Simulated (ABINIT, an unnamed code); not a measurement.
## CsPbF3 (Pm-3m): G0W0 with ABINIT, start to end

How does a plane-wave GW calculation on CsPbF3 (Pm-3m) run from the first input to the gap?

Method: PBEsol and many-body steps on it, plane waves, in ABINIT 10.8.3.

## 1. The structure

Symmetry: Pm-3m, No. 221, cubic system. The conventional cell has a = 4.775 Å, b = 4.775 Å, c = 4.775 Å, α = 90.00°, β = 90.00°, γ = 90.00°. Nearest to Cs lie 12 F at 3.38 Å. Nearest to Pb lie 6 F at 2.39 Å. Nearest to F lie 2 Pb at 2.39 Å and 4 Cs at 3.38 Å. Farther neighbours and most contacts between anions are not listed.

The cell and positions come from the Crystallography Open Database and are kept as given unless a step says otherwise. Spin-orbit coupling is left out unless a step names it.

## 2. Ground state

This step: ABINIT 10.8.3; DFT, PBEsol, plane waves, norm-conserving pseudopotentials.

The ground-state density comes first.

run.abi reads:

```
acell 3*1.0 Angstrom
rprim 
  4.774800000000 0.000000000000 0.000000000000
  0.000000000000 4.774800000000 0.000000000000
  0.000000000000 0.000000000000 4.774800000000
ntypat 3
znucl 55 82 9
natom 5
typat 1 2 3 3 3
xred 
  0.500000000000 0.500000000000 0.500000000000
  0.000000000000 0.000000000000 0.000000000000
  0.500000000000 0.000000000000 0.000000000000
  0.000000000000 0.500000000000 0.000000000000
  0.000000000000 0.000000000000 0.500000000000
pp_dirpath "pseudos"
pseudos "Cs.upf, Pb.upf, F.upf"
ecut 36
ngkpt 4 4 4
nshiftk 1
shiftk 0 0 0
kptopt 1
chksymbreak 0
nband 32
occopt 1
tolvrs 1e-10
nstep 60
prtwf 0
optforces 0
optstress 0
indata_prefix "in"
outdata_prefix "out"
tmpdata_prefix "tmp"
```

Run with:

```sh
> OMP_NUM_THREADS=1 mpirun -n 4 abinit run.abi > log
```

Numbers of over 12 decimals in the logs are rounded to 6 here.

Log:

```text
.Version 10.8.3 of ABINIT. v10.8.2 released Aug 2026.

 Symmetries : space group Pm -3 m (#221); Bravais cP (primitive cubic)
================================================================================
 Values of the parameters that define the memory need of the present run
     intxc =       0    ionmov =       0      iscf =       7    lmnmax =       8
     lnmax =       8     mgfft =      50  mpssoang =       4    mqgrid =    3001
     natom =       5  nloc_mem =       1    nspden =       1   nspinor =       1
    nsppol =       1      nsym =      48    n1xccc =    2501    ntypat =       3
    occopt =       1   xclevel =       2
-    mband =          32        mffmem =           1         mkmem =           3
       mpw =        7596          nfft =      125000          nkpt =          10
================================================================================
  Rough estimation (10% accuracy) of disk space for files :
================================================================================

--------------------------------------------------------------------------------
------------- Echo of variables that govern the present computation ------------
--------------------------------------------------------------------------------
 -outvars: echo values of preprocessed input variables --------
            acell      1.8897261259E+00  1.8897261259E+00  1.8897261259E+00 Bohr

      chksymbreak           0
             ecut      3.60000000E+01 Hartree
-          fftalg         312

              ixc     -116133
              kpt      0.00000000E+00  0.00000000E+00  0.00000000E+00
                       2.50000000E-01  0.00000000E+00  0.00000000E+00
                       5.00000000E-01  0.00000000E+00  0.00000000E+00
                       2.50000000E-01  2.50000000E-01  0.00000000E+00
                       5.00000000E-01  2.50000000E-01  0.00000000E+00
                       5.00000000E-01  5.00000000E-01  0.00000000E+00
                       2.50000000E-01  2.50000000E-01  2.50000000E-01
                       5.00000000E-01  2.50000000E-01  2.50000000E-01
                       5.00000000E-01  5.00000000E-01  2.50000000E-01
                       5.00000000E-01  5.00000000E-01  5.00000000E-01
         kptrlatt        4    0    0      0    4    0      0    0    4
          kptrlen      3.60922572E+01
P           mkmem           3
            natom           5
            nband          32
            ngfft          50      50      50
             nkpt          10
            nstep          60
             nsym          48
           ntypat           3
              occ      2.000000  2.000000  2.000000  2.000000  2.000000  2.000000
                       2.000000  2.000000  2.000000  2.000000  2.000000  2.000000
                       2.000000  2.000000  2.000000  2.000000  2.000000  2.000000
                       2.000000  2.000000  2.000000  2.000000  2.000000  2.000000
                       2.000000  2.000000  0.000000  0.000000  0.000000  0.000000
                       0.000000  0.000000
        optforces           0
        optstress           0
            prtwf           0
            rprim      4.7748000000E+00  0.0000000000E+00  0.0000000000E+00
                       0.0000000000E+00  4.7748000000E+00  0.0000000000E+00
[...]
spgroup         221

           tolvrs      1.00000000E-10

             xred      5.0000000000E-01  5.0000000000E-01  5.0000000000E-01
[...]
znucl       55.00000   82.00000    9.00000

================================================================================

 chkinp: Checking input parameters for consistency.

================================================================================
== DATASET  1 ==================================================================
-   mpi_nproc: 4, omp_nthreads: 1 (-1 if OMP is not activated)

--- !DatasetInfo
iteration_state: {dtset: 1, }
dimensions: {natom: 5, nkpt: 10, mband: 32, nsppol: 1, nspinor: 1, nspden: 1, mpw: 7596, }
cutoff_energies: {ecut:  36.0, pawecutdg:  -1.0, }
electrons: {nelect:   5.20000000E+01, charge:   0.00000000E+00, occopt:   1.00000000E+00, tsmear:   1.00000000E-02, }

 Real(R)+Recip(G) space primitive vectors, cartesian coordinates (Bohr,Bohr^-1):
 R(1)=  9.0230643  0.0000000  0.0000000  G(1)=  0.1108271  0.0000000  0.0000000
 R(2)=  0.0000000  9.0230643  0.0000000  G(2)=  0.0000000  0.1108271  0.0000000
 R(3)=  0.0000000  0.0000000  9.0230643  G(3)=  0.0000000  0.0000000  0.1108271
 Unit cell volume ucvol=  7.3461900E+02 bohr^3
 Angles (23,13,12)=  9.00000000E+01  9.00000000E+01  9.00000000E+01 degrees

 getcut: wavevector=  0.0000  0.0000  0.0000  ngfft=  50  50  50
         ecut(hartree)=     36.000   => boxcut(ratio)=   2.05163

--- Pseudopotential description ------------------------------------------------
- Cs Generated using ONCVPSP code by D. R. Hamann
- 55.00000   9.00000  180301                  znucl, zion, pspdat
12 -116133 3 -1 2384                          pspcod,pspxc,lmax,lloc,mmax
     nproj     2     2     2     2
  pspatm : epsatm=   22.12462466
         --- l  ekb(1:nproj) -->
[...]
pspatm: atomic psp has been read  and splines computed

- Pb Generated using ONCVPSP code by D. R. Hamann
- 82.00000  22.00000  180301                  znucl, zion, pspdat
12 -116133 2 -1 1678                          pspcod,pspxc,lmax,lloc,mmax
     nproj     2     2     2     0
  pspatm : epsatm=   27.24616311
         --- l  ekb(1:nproj) -->
[...]
pspatm: atomic psp has been read  and splines computed

- F Generated using ONCVPSP code by D. R. Hamann
-  9.00000   7.00000  180301                  znucl, zion, pspdat
12 -116133 2 -1 832                           pspcod,pspxc,lmax,lloc,mmax
     nproj     2     2     1     0
  pspatm : epsatm=    4.89824381
         --- l  ekb(1:nproj) -->
[...]
2   -2.394754
 pspatm: atomic psp has been read  and splines computed

   3.33140700E+03                                ecore*ucvol(ha*bohr**3)
--------------------------------------------------------------------------------

_setup2: Arith. and geom. avg. npw (full set) are    7573.266    7573.237

================================================================================

--- !BeginCycle
iteration_state: {dtset: 1, }
solver: {iscf: 7, nstep: 60, nline: 4, wfoptalg: 0, }
tolerances: {tolvrs: 1.00E-10, }

     iter   Etot(hartree)      deltaE(h)  residm     vres2
 ETOT  1  -306.29055098661    -3.063E+02 2.476E-01 5.403E+02
 ETOT  2  -306.60242321273    -3.119E-01 2.778E-02 4.801E+02
 ETOT  3  -306.81850700779    -2.161E-01 4.119E-02 5.108E+01
 ETOT  4  -306.82924776822    -1.074E-02 8.722E-04 3.179E+00
 ETOT  5  -306.82970882932    -4.611E-04 1.240E-03 1.874E-01
 ETOT  6  -306.82973271901    -2.389E-05 1.897E-04 5.298E-02
 ETOT  7  -306.82973413568    -1.417E-06 3.042E-04 5.790E-03
 ETOT  8  -306.82973482726    -6.916E-07 5.947E-05 9.383E-05
 ETOT  9  -306.82973483586    -8.593E-09 2.051E-04 1.839E-06
 ETOT 10  -306.82973483608    -2.224E-10 3.544E-05 4.118E-08
 ETOT 11  -306.82973483607     6.253E-12 1.206E-04 4.014E-09
 ETOT 12  -306.82973483608    -6.253E-12 1.854E-05 4.648E-10
 ETOT 13  -306.82973483608    -1.648E-12 6.293E-05 3.067E-11

 At SCF step   13       vres2   =  3.07E-11 < tolvrs=  1.00E-10 =>converged.

--- !ResultsGS
iteration_state: {dtset: 1, }
comment   : Summary of ground state results
lattice_vectors:
- [  9.0230643,   0.0000000,   0.0000000, ]
- [  0.0000000,   9.0230643,   0.0000000, ]
- [  0.0000000,   0.0000000,   9.0230643, ]
lattice_lengths: [   9.02306,    9.02306,    9.02306, ]
lattice_angles: [ 90.000,  90.000,  90.000, ] # degrees, (23, 13, 12)
lattice_volume:   7.3461900E+02
convergence: {deltae: -1.648E-12, res2:  3.067E-11, residm:  6.293E-05, diffor:  0.000E+00, }
etotal    :  -3.06829735E+02
entropy   :   0.00000000E+00
fermie    :   1.56530016E-01
cartesian_stress_tensor: null
pressure_GPa: null
xred      :
- [  5.0000E-01,   5.0000E-01,   5.0000E-01, Cs]
- [  0.0000E+00,   0.0000E+00,   0.0000E+00, Pb]
- [  5.0000E-01,   0.0000E+00,   0.0000E+00,  F]
- [  0.0000E+00,   5.0000E-01,   0.0000E+00,  F]
- [  0.0000E+00,   0.0000E+00,   5.0000E-01,  F]
cartesian_forces: null
force_length_stats: {min: null, max: null, mean: null, }

 Integrated electronic density in atomic spheres:
 ------------------------------------------------
 Atom  Sphere_radius  Integrated_density
[...]
================================================================================

 ----iterations are completed or convergence reached----

 Mean square residual over all n,k,spin=   27.582E-08; max=  62.934E-06
 reduced coordinates (array xred) for    5 atoms
       0.500000000000      0.500000000000      0.500000000000
       0.000000000000      0.000000000000      0.000000000000
       0.500000000000      0.000000000000      0.000000000000
       0.000000000000      0.500000000000      0.000000000000
       0.000000000000      0.000000000000      0.500000000000
 rms dE/dt=  0.0000E+00; max dE/dt=  0.0000E+00; dE/dt below (all hartree)
    1       0.000000000000      0.000000000000      0.000000000000
    2       0.000000000000      0.000000000000      0.000000000000
    3       0.000000000000      0.000000000000      0.000000000000
    4       0.000000000000      0.000000000000      0.000000000000
    5       0.000000000000      0.000000000000      0.000000000000

 cartesian coordinates (angstrom) at end:
    1      2.387400     2.387400     2.387400
    2      0.000000     0.000000     0.000000
    3      2.387400     0.000000     0.000000
    4      0.000000     2.387400     0.000000
    5      0.000000     0.000000     2.387400
 length scales=  1.889726125908  1.889726125908  1.889726125908 bohr
              =  1.000000000000  1.000000000000  1.000000000000 angstroms
 prteigrs : about to open file out_EIG
 Fermi (or HOMO) energy (hartree) =   0.15653   Average Vxc (hartree)=  -0.33705
 Eigenvalues (hartree) for nkpt=  10  k points:
 kpt#   1, nband= 32, wtk=  0.01563, kpt=  0.0000  0.0000  0.0000 (reduced coord)
  -4.94804   -2.80380   -2.80380   -2.80380   -0.67706   -0.66961   -0.66961   -0.62160
  -0.43158   -0.43158   -0.43158   -0.42135   -0.42135   -0.14006   -0.14006   -0.14006
  -0.06349   -0.04657   -0.04657   -0.04657    0.01354    0.01354    0.01354    0.01870
   0.01870    0.01870    0.31661    0.32139    0.32139    0.38727    0.38730    0.40232
 prteigrs : prtvol=0 or 1, do not print more k-points.

--- !EnergyTerms
iteration_state     : {dtset: 1, }
comment             : Components of total free energy in Hartree
kinetic             :  1.12389550786686E+02
hartree             :  1.07701620053639E+02
xc                  : -5.68431056873942E+01
Ewald energy        : -1.56145311222851E+02
psp_core            :  4.53487725143976E+00
local_psp           : -3.27716221584394E+02
non_local_psp       :  9.24885556679423E+00
total_energy        : -3.06829734836080E+02
total_energy_eV     : -8.34926242637650E+03
band_energy         : -3.72031620480046E+01

== END DATASET(S) ==============================================================
================================================================================

 -outvars: echo values of variables after computation  --------
           etotal     -3.0682973484E+02
            nband          32
             nkpt          10
          spgroup         221
 [... the other variables as echoed above ...]

 Calculation completed.
```

It took 42 s on 4 MPI ranks of Arm Neoverse V1, shared host; peak memory 0.38 GiB.

Numbers from this step:

| Quantity | Value |
| --- | --- |
| total energy | -8349.2624 eV |
| gap | 2.534 eV |
| k of the valence top | 0.5, 0.5, 0.5 |
| k of the conduction bottom | 0.5, 0.5, 0.5 |
| least direct gap | 2.534 eV |

The gap is direct, at (0.500, 0.500, 0.500).

(Continued in part 2 of 3.)

[Paths, hosts, dates, memory and timing lines, banners, echoed tables and standing remarks are left out of the program output.]

[Logs are printed without paths, hosts, clocks, repeated set-up lines and the standing remarks that a program may print on its own settings, such as how far it seeks lower states.]

[Runs of the session that timed out or met a known fault of the program may be left out.]

[Hosts, paths, dates, database ids (printed as entryN), source tags and the programs' standing remarks are cut or masked in the printed files.]

[G0W0 gaps are taken among the corrected bands and points alone; a level outside them can change the order at an edge.]

[Where the unnamed code stands beside ABINIT at settings called matched, ABINIT's density can come from a denser mesh and the files from another edition; pairs whose starting gaps differed by over 0.03 eV were left out, so agreement reads better than it is.]
